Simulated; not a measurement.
## BP (F-43m):Nb_B, thermodynamic levels from a 54-atom cell

Aim: at which Fermi levels does Nb_B in BP (F-43m) change its charge? The model is a cell of 54 host atoms with 1 B taken out and 1 Nb put in.

Program: an electronic-structure code. Level of theory: place-levels on r2SCAN runs: charge-transition levels and formation energies with image-charge correction and potential alignment at the atomic sites; PAW set soft_1. Results are calculated unless marked as measured.

In doubt: warnings of the run leave room for a lower electronic state (in some of the runs), so energies may not be the lowest and differences between runs may mislead.

## Step 1: Starting point

The cell holds 54 atoms: 26 B, 27 P and 1 Nb. Its edges and angles: a = 9.623 Å, b = 9.623 Å, c = 9.623 Å, α = 60.0°, β = 60.0°, γ = 60.0°. It derives from BP (space group F-43m). Nearest the centre at fractional (0.667, 0.333, 0.667): Nb47 at 0.00 Å, P22 at 1.96 Å, P40 at 1.96 Å, P24 at 1.96 Å, P28 at 1.96 Å, B41 at 3.21 Å, B35 at 3.21 Å, B29 at 3.21 Å.

Screening for the image-charge correction: ε∞ = 9.31, ε0 = 9.42, computed on the host (DFPT, PBEsol, on the r2SCAN cell), and a cell off the functional's own equilibrium shifts the ionic part.

The cell's shortest repeat is 9.6 Å.

## Step 2: What was run first

Levels follow from differences of total energies between charge states, each relaxed by itself.

Each atom starts 0.05 Å or so off its site in a random direction: a symmetric start keeps its symmetry, and would miss off-centre moves and Jahn–Teller distortions. Forces are taken on a 2×2×2 shifted mesh. The cell holds 1 electron more than the neutral one, with a uniform background that keeps it neutral on the whole. The electron count is odd, so at least one spin is unpaired; this run locks the moment at 1 μB.

The sampling was tested on the host first: at the k-points planned (1x1x1 shifted 0.25 0.25 0.25) its energy lies 0.152 eV an atom from the dense-mesh value, so the final energies take a denser sampling.

One state's input; the others differ in charge, spin, start and seed, and in occupations where the table says so.

qm1_M1.relax/input.yaml reads:

```yaml
crystal:
  lattice:
    - [0.0, 6.80455623, 6.80455623]
    - [6.80455623, 0.0, 6.80455623]
    - [6.80455623, 6.80455623, 0.0]
  atoms:
    - { symbol: B, position: [0.0, 0.0, 0.0] }
    - { symbol: P, position: [0.25, 0.25, 0.25] }
[... 2 atom lines left out ...]
    - { symbol: B, position: [0.0, 0.0, 0.66666667] }
    - { symbol: P, position: [0.25, 0.25, 0.91666667] }
[... 2 atom lines left out ...]
    - { symbol: B, position: [0.0, 0.33333333, 0.33333333] }
    - { symbol: P, position: [0.25, 0.58333333, 0.58333333] }
    - { symbol: B, position: [0.0, 0.33333333, 0.66666667] }
[... 10 atom lines left out ...]
    - { symbol: P, position: [0.58333333, 0.25, 0.58333333] }
[... 1 atom line left out ...]
    - { symbol: P, position: [0.58333333, 0.25, 0.91666667] }
    - { symbol: B, position: [0.33333333, 0.33333333, 0.0] }
    - { symbol: P, position: [0.58333333, 0.58333333, 0.25] }
[... 1 atom line left out ...]
    - { symbol: P, position: [0.58333333, 0.58333333, 0.58333333] }
    - { symbol: B, position: [0.33333333, 0.33333333, 0.66666667] }
[... 5 atom lines left out ...]
    - { symbol: B, position: [0.33333333, 0.66666667, 0.66666667] }
[... 1 atom line left out ...]
    - { symbol: B, position: [0.66666667, 0.0, 0.0] }
[... 2 atom lines left out ...]
    - { symbol: P, position: [0.91666667, 0.25, 0.58333333] }
    - { symbol: B, position: [0.66666667, 0.0, 0.66666667] }
[... 1 atom line left out ...]
    - { symbol: B, position: [0.66666667, 0.33333333, 0.0] }
[... 1 atom line left out ...]
    - { symbol: B, position: [0.66666667, 0.33333333, 0.33333333] }
[... 1 atom line left out ...]
    - { symbol: Nb, position: [0.66666667, 0.33333333, 0.66666667], spin: 1.0 }
[... 3 atom lines left out ...]
    - { symbol: B, position: [0.66666667, 0.66666667, 0.33333333] }
[... 1 atom line left out ...]
    - { symbol: B, position: [0.66666667, 0.66666667, 0.66666667] }
    - { symbol: P, position: [0.91666667, 0.91666667, 0.91666667] }
  host:
    repeats: [3, 3, 3]
    atoms:
      - { symbol: B, position: [0.0, 0.0, 0.0] }
      - { symbol: P, position: [0.75, 0.75, 0.75] }
total_charge: -1
basis:
  ecutwfc: 500
  xc_grid: 2
hamiltonian:
  xc: r2scan
  pseudopotentials: { kind: paw, paw: { folder: soft_1 } }
kpoints:
  mp_grid: { grid: [2, 2, 2], shift: [0.5, 0.5, 0.5] }
magnetization:
  spin_polarized: true
  initial_magnetization: 1
  spin_locking: { lock_magnetization: hard }
scf:
  occupations: { method: fixed }
  max_iter: 100
output:
  forces: true
  charged_corrections:
    epsilon: 9.31
    static_epsilon: 9.42
    defect_position: [0.666667, 0.333333, 0.666667]
relax:
  f_tol: 0.02
  max_steps: 80
  random_displacement: { amplitude: 0.05, seed: 8587 }
checkpoint:
  write: "../qm1_M1.relax.run"
  compress: false
  write_wavefunctions: true
  write_every: 100000
```

The run is started by

```sh
dft run input.yaml --threads 4 --pin off --max-ram 7536MiB --backend cpu --events-out ev --progress --plain --runs-dir out
```

The run of this state that the levels use, under r2SCAN:

qm1_M1.point/input.yaml reads:

```yaml
crystal:
  checkpoint: "../qm1_M1.relax.run"
  host: checkpoint
total_charge: -1
basis:
  ecutwfc: 500
  xc_grid: 2
hamiltonian:
  xc: r2scan
  pseudopotentials: { kind: paw, paw: { folder: soft_1 } }
kpoints:
  mp_grid: { grid: [2, 2, 2], shift: [0.5, 0.5, 0.5] }
magnetization:
  spin_polarized: true
  initial_magnetization: 1
  spin_locking: { lock_magnetization: hard }
scf:
  occupations: { method: fixed }
  max_iter: 100
output:
  forces: true
  eigenvalues: true
  charged_corrections:
    epsilon: 9.31
    static_epsilon: 9.42
    defect_position: [0.666667, 0.333333, 0.666667]
  eigenstates: { localisation: true }
  populations: true
  efg: {}
  band_densities: [{ bands: [v1, v1] }, { bands: [c1, c1] }]
  write_density: true
  write_potential: true
  volumetric_format: npy
checkpoint:
  read: "../qm1_M1.relax.run"
  write: "../qm1_M1.point.run"
  compress: false
  write_wavefunctions: false
  write_every: 100000
```

Relaxations under r2SCAN at a 2×2×2 shifted mesh; times on 4 threads of Arm Neoverse V1, shared host:

```tsv
charge	moment (μB)	occupations	outcome	steps	largest displacement against the far atoms (Å)	time
−1	1	fixed	converged	7	0.39	8 min
−1	3	fixed	converged	7	0.33	7 min
0	0	fixed	converged	9	0.41	4.4 min
0	2	fixed	converged	7	0.35	6.6 min
+1	1	fixed	converged	10	0.39	10 min
+2	0	fixed	converged	7	0.42	3.4 min
+2	2	fixed	converged	13	0.38	13 min
```

Single points under r2SCAN at a 2×2×2 shifted mesh; times on 4 threads of Arm Neoverse V1, shared host:

```tsv
charge	moment (μB)	occupations	outcome	time
−1	1	fixed	converged	62 s
−1	3	fixed	converged	57 s
0	0	fixed	converged	27 s
0	2	fixed	converged	61 s
+1	1	fixed	converged	55 s
+2	0	fixed	converged	27 s
+2	2	fixed	converged	56 s
```

Distances (Å) from Nb47 to the nearest atoms after relaxation with r2SCAN:

```tsv
charge	moment (μB)	1.	2.	3.	4.	5.	6.
−1	1	P 2.25	P 2.27	P 2.27	P 2.27	B 3.17	B 3.18
−1	3	P 2.28	P 2.28	P 2.28	P 2.28	B 3.22	B 3.23
0	0	P 2.25	P 2.27	P 2.28	P 2.29	B 3.14	B 3.18
0	2	P 2.27	P 2.28	P 2.28	P 2.28	B 3.22	B 3.23
+1	1	P 2.28	P 2.30	P 2.30	P 2.30	B 3.20	B 3.20
+2	0	P 2.29	P 2.31	P 2.31	P 2.31	B 3.19	B 3.19
+2	2	P 2.30	P 2.30	P 2.31	P 2.31	B 3.18	B 3.18
```

## Step 3: Placing the levels, r2SCAN

A charged cell interacts with its images and the background, and its potential has another zero than the host's. place-levels removes the first by a point-charge model, screened by the static dielectric constant since the ions have relaxed around the charge, and the second by comparing potentials at atoms far from the defect.

The host is a run of the defect-free crystal in the same cutoffs, grids and k-points, so that basis and sampling errors cancel in part in the differences. The host is run in a cell of 2 atoms on a matching mesh. Its band edges are searched through the zone by a band path, so the gap is smaller than, or equal to, that on the mesh. Chemical potentials are energies per atom of B (alpha-rhombohedral (B12)) and Nb (bcc), run with the same functional and cutoff.

levels.point.yaml reads:

```yaml
host:
  run: host.point.run
states: [qm1_M1.point.run, qm1_M3.point.run, q0.point.run, q0_M2.point.run, qp1_M1.point.run, qp2.point.run, qp2_M2.point.run]
geometry_from:
  qm1_M1.point.run: qm1_M1.relax.run
  qm1_M3.point.run: qm1_M3.relax.run
  q0.point.run: q0.relax.run
  q0_M2.point.run: q0_M2.relax.run
  qp1_M1.point.run: qp1_M1.relax.run
  qp2.point.run: qp2.relax.run
  qp2_M2.point.run: qp2_M2.relax.run
  host.point.run: host.relax.run
chemical_potentials:
  B:
    energy: -156.554104
    dataset: <sha256 of the dataset>
  Nb:
    energy: -4563.656891
    dataset: "<sha256 of the dataset>"
epsilon: 9.31
static_epsilon: 9.42
vertical:
  - { from: qm1_M1.point.run, to: qm1_M1.point_neutral.run }
  - { from: qm1_M3.point.run, to: qm1_M3.point_neutral.run }
  - { from: qp1_M1.point.run, to: qp1_M1.point_neutral.run }
  - { from: qp2.point.run, to: qp2.point_neutral.run }
  - { from: qp2_M2.point.run, to: qp2_M2.point_neutral.run }
```

The run is started by

```sh
dft place-levels levels.point.yaml -- --threads 4 --pin off --max-ram 7536MiB
```

Numbers of over 12 decimals in the logs are rounded to 6 here.

The program printed:

```text
[... repeated set-up lines and file paths are left out, and long positions are rounded to six places ...]
(+2/+1) 0.033 eV beneath the valence edge (-0.497 eV without the band-filling correction), in the valence band
(+1/0) 0.303 eV above the valence edge, 1.105 eV under the conduction edge
(0/-1) 1.461 eV above the valence edge (+1.724 eV without the band-filling correction), in the conduction band
formation energy of charge +2: +5.417 eV with the Fermi level at the valence edge
formation energy of charge +1: +5.384 eV with the Fermi level at the valence edge
formation energy of charge 0: +5.687 eV with the Fermi level at the valence edge
formation energy of charge -1: +7.148 eV with the Fermi level at the valence edge
vertical -1 to 0: no energy, since no alignment is typed
  the change from vertical[0].from (qm1_M1.point.run) to vertical[0].to (qm1_M1.point_neutral.run): by its spins about the atoms it stands at 0.656 0.323 0.654, with an rms radius of about 1.3 Å (0.7 0.7 0.7 Å across the planes of the cell's vectors); [...]
vertical -1 to 0: no energy, since no alignment is typed
  the change from vertical[1].from (qm1_M3.point.run) to vertical[1].to (qm1_M3.point_neutral.run): by its potential at epsilon 9.31 it stands at 0.596 0.259 0.594, with an rms radius of about 3.7 Å (2.1 2.1 2.1 Å across the planes of the cell's vectors); [...]
vertical +1 to 0: no energy, since no alignment is typed
  the change from vertical[2].from (qp1_M1.point.run) to vertical[2].to (qp1_M1.point_neutral.run): by its potential at epsilon 9.31 it stands at 0.639 0.307 0.641, with an rms radius of about 2.1 Å (1.3 1.2 1.2 Å across the planes of the cell's vectors); [...]
vertical +2 to 0: no energy, since no alignment is typed
[...]
of states[6] (qp2_M2.point.run): it parts from the run at its places by a charge that spreads by about 1.7 Å along one vector (1.4 Å or more is wide), by its potential at epsilon 9.31, taken for that of held ions (one typed too small widens it), where the [...]
  of states[2] (q0.point.run): band_overlap_at_count; of the run under geometry_from: band_overlap_at_count
  of states[1] (qm1_M3.point.run): it parts from the run at its places by a charge that spreads by about 2.1 Å along one vector (1.4 Å or more is wide), by its potential at epsilon 9.31, taken for that of held ions (one typed too small widens it), where the [...]
  of vertical[0].from (qm1_M1.point.run): band_overlap_at_count; stability_check_not_made; of the run under geometry_from: band_overlap_at_count
  of vertical[0].to (qm1_M1.point_neutral.run): band_overlap_at_count
  of vertical[1].from (qm1_M3.point.run): its moments are held at its close (magnetization.spin_locking), by a field of 0.113 eV a Bohr magneton, and its energy and levels are of the state that this holds: a run that lets them go can end lower; [...]
  of vertical[1].to (qm1_M3.point_neutral.run): band_overlap_at_count; minimisation_begun
  of vertical[2].from (qp1_M1.point.run): band_overlap_at_count; stability_check_not_made; of the run under geometry_from: band_overlap_at_count
  of vertical[2].to (qp1_M1.point_neutral.run): band_overlap_at_count; minimisation_begun
  of vertical[3].from (qp2.point.run): it parts from the run that its charge is read beside by 2 carriers, of which the mean alone is read, by its potential at epsilon 9.31, taken for that of held ions (one typed too small widens it): that is narrow, but one [...]
  of vertical[3].to (qp2.point_neutral.run): band_overlap_at_count; minimisation_begun
  of vertical[4].from (qp2_M2.point.run): its moments are held at its close (magnetization.spin_locking), by a field of 0.298 eV a Bohr magneton, and its energy and levels are of the state that this holds: a run that lets them go can end lower; [...]
  of vertical[4].to (qp2_M2.point_neutral.run): band_overlap_at_count; minimisation_begun
```

Wall time 0.75 s (4 threads of Arm Neoverse V1, shared host).

Levels between the charges placed, in eV above the valence top:

```tsv
	gap (eV)	(+2/+1)	(+1/0)	(0/−1)
r2SCAN	1.41	-0.03	0.30	1.46
```

Corrections by state:

```tsv
charge	moment (μB)	image terms and alignment (eV)	band filling (eV)	ε used	over the lowest of its charge, as the program ranks them, band filling apart (eV)
+2	0.0	1.749	-0.465	9.42	0.000
+1	1.0	0.649	-	9.42	0.000
0	2.0	0.000	-	-	0.000
−1	1.0	-0.202	-0.263	9.42	0.000
+2	2.0	1.580	-	9.42	0.475
0	0.0	0.000	-	-	0.425
−1	3.0	-0.236	-	9.42	0.215
```

The charged structures listed were also run neutral, and place-levels reads from each pair, by the potential or the spins, how wide the charge is by which they differ; that can be the carrier of either run.

```tsv
charge	rms radius (Å)	spread where it is widest against the cell (Å)	wide from (Å)	reading
+2	2.0	1.15	1.36	narrow
+1	2.1	1.25	1.36	narrow
−1	1.3	0.74	1.36	narrow
```

The neutral runs of these pairs need not share the spin of the lowest neutral state, and very wide values only mean spread over the cell.

From the program's caveats on the states, each cut to its opening words:

- charge +2: it parts from the run that its charge is read beside by 2 carriers, of which the mean alone is read, by its potential at epsilon 9.31, taken for that of held [...]
- charge +2: a band-filling correction moves a carrier to the host's band edge, which changes its energy by -0.465 eV
- charge +2: its alignment with the host at atomic sites is doubtful: the mean over the far sites moves by -0.1853 eV from their farther parts to their nearer, more than [...]
- charge +1 (1 μB): its alignment with the host at atomic sites is doubtful: the mean over the far sites moves by -0.0573 eV from their farther parts to their nearer, more than [...]
- charge +1 (1 μB), −1 (1 μB), +2 (2 μB), 0: filled levels lie above empty ones at the fixed electron count
- charge +1 (1 μB), 0 (2 μB), −1 (1 μB), +2 (2 μB), −1 (3 μB): flagged: stability check not made
- charge 0 (2 μB): its alignment with the host at atomic sites is doubtful: the mean over the far sites moves by +0.0592 eV from their farther parts to their nearer, more than [...]
- charge −1 (1 μB): a band-filling correction moves a carrier to the host's band edge, which changes its energy by -0.263 eV
- charge −1 (1 μB): its alignment with the host at atomic sites is doubtful: the mean over the far sites moves by +0.0882 eV from their farther parts to their nearer, more than [...]
- charge +2 (2 μB): it parts from the run at its places by a charge that spreads by about 1.7 Å along one vector (1.4 Å or more is wide), by its potential at epsilon 9.31, taken [...]
- charge +2 (2 μB): its alignment with the host at atomic sites is doubtful: the mean over the far sites moves by -0.0809 eV from their farther parts to their nearer, more than [...]
- charge +2 (2 μB): its moments are held at its close (magnetization.spin_locking), by a field of 0.298 eV a Bohr magneton, and its energy and levels are of the state that this [...]
- charge −1 (3 μB): it parts from the run at its places by a charge that spreads by about 2.1 Å along one vector (1.4 Å or more is wide), by its potential at epsilon 9.31, taken [...]
- charge −1 (3 μB): its alignment with the host at atomic sites is doubtful: the mean over the far sites moves by +0.0732 eV from their farther parts to their nearer, more than [...]

The host's formation energy from the elements is -0.484 eV per atom; it sets how far the chemical potentials can move.

Limit set by the element alone; other compounds of these elements are not counted. Chemical potentials from the elements' reference states: B 0.00 eV, P -0.97 eV, Nb 0.00 eV. Formation energies (B-rich), with the Fermi level at the valence top and at the conduction bottom (gap 1.41 eV):

```tsv
charge	at valence top (eV)	at conduction bottom (eV)	correction included (eV)
+2	5.42	8.23	1.28
+1	5.38	6.79	0.65
0	5.69	5.69	0.00
−1	7.15	5.74	-0.46
```

| Fermi level (eV) | lowest formation energy (eV) |
| --- | --- |
| 0.00 | 5.38 |
| 0.13 | 5.51 |
| 0.26 | 5.64 |
| 0.38 | 5.69 |
| 0.51 | 5.69 |
| 0.64 | 5.69 |
| 0.77 | 5.69 |
| 0.90 | 5.69 |
| 1.02 | 5.69 |
| 1.15 | 5.69 |
| 1.28 | 5.69 |
| 1.41 | 5.69 |

Limit set by the element alone; other compounds of these elements are not counted. Chemical potentials from the elements' reference states: P 0.00 eV, B -0.97 eV, Nb 0.00 eV. Formation energy by charge state (P-rich; gap 1.41 eV):

```tsv
charge	at valence top (eV)	at conduction bottom (eV)	correction included (eV)
+2	4.45	7.26	1.28
+1	4.42	5.82	0.65
0	4.72	4.72	0.00
−1	6.18	4.77	-0.46
```

```
Fermi level (eV)  lowest formation energy (eV)
            0.00                          4.42
            0.13                          4.54
            0.26                          4.67
            0.38                          4.72
            0.51                          4.72
            0.64                          4.72
            0.77                          4.72
            0.90                          4.72
            1.02                          4.72
            1.15                          4.72
            1.28                          4.72
            1.41                          4.72
```

## Step 4: What came out

* gap of the host: 1.41 eV (r2SCAN)
* level (plus 2/plus 1): 0.03 eV below the valence top (-0.50 eV above the valence top without the band-filling term)
* level (plus 1/0): 0.30 eV above the valence top
* level (0/minus 1): 1.46 eV above the valence top, past the conduction bottom (1.72 eV above the valence top without the band-filling term)
* lowest of the charges placed, just above the valence top (0.02 eV): +1
* lowest of the charges placed, just below the conduction bottom (0.02 eV): 0
* lowest formation energy at mid-gap of the charges run, B-rich: 5.69 eV
* lowest formation energy at mid-gap of the charges run, P-rich: 4.72 eV

**Reading.** Of the charges placed (−1, 0, +1 and +2), the lowest changes at 0.30 eV (+1/0) above the valence top, in a gap of 1.41 eV. (+1/0) lies nearer to a band edge than the share of the finite-size correction in it (0.65 eV), and that correction holds for a localised charge alone. States placed: +2 at 0 μB and 2 μB; +1 at 1 μB; 0 at 2 μB and 0 μB; −1 at 1 μB and 3 μB. Other spin states or structures, where not listed, weren't placed. The program finds carriers beyond a band edge of the host and adds a band-filling term at charge −1 (-0.26 eV) and +2 (-0.46 eV); steps to such a charge show no bound level, and a defect level inside a band would be read the same way. Corrections reach 1.7 eV, so the cell is small for these charges and their levels are rough. Nb is taken at its element; compounds, which aren't counted here, bound the chemical potentials and would shift these formation energies. The program doubts the alignment of potentials for at least one state, a sign that the cell is small. Keep in mind: r2SCAN makes the gap too small and tends to spread out bound carriers.

[Logs are printed without paths, hosts, clocks, repeated set-up lines and the standing remarks that a program may print on its own settings, such as how far it seeks lower states.]

[Hosts, paths, dates, database ids (printed as entryN), source tags and the programs' standing remarks are cut or masked in the printed files.]

[Where a table of states has a column of steps, it counts the stored structures, which are thinned; the runs took as many ionic steps or more.]

[A defect's name tells the site on which it was built; relaxed atoms can leave that site.]

[For some hosts the program warned that the k-mesh of the response run may be too coarse for force constants and the static dielectric constant; such warnings are not shown here.]
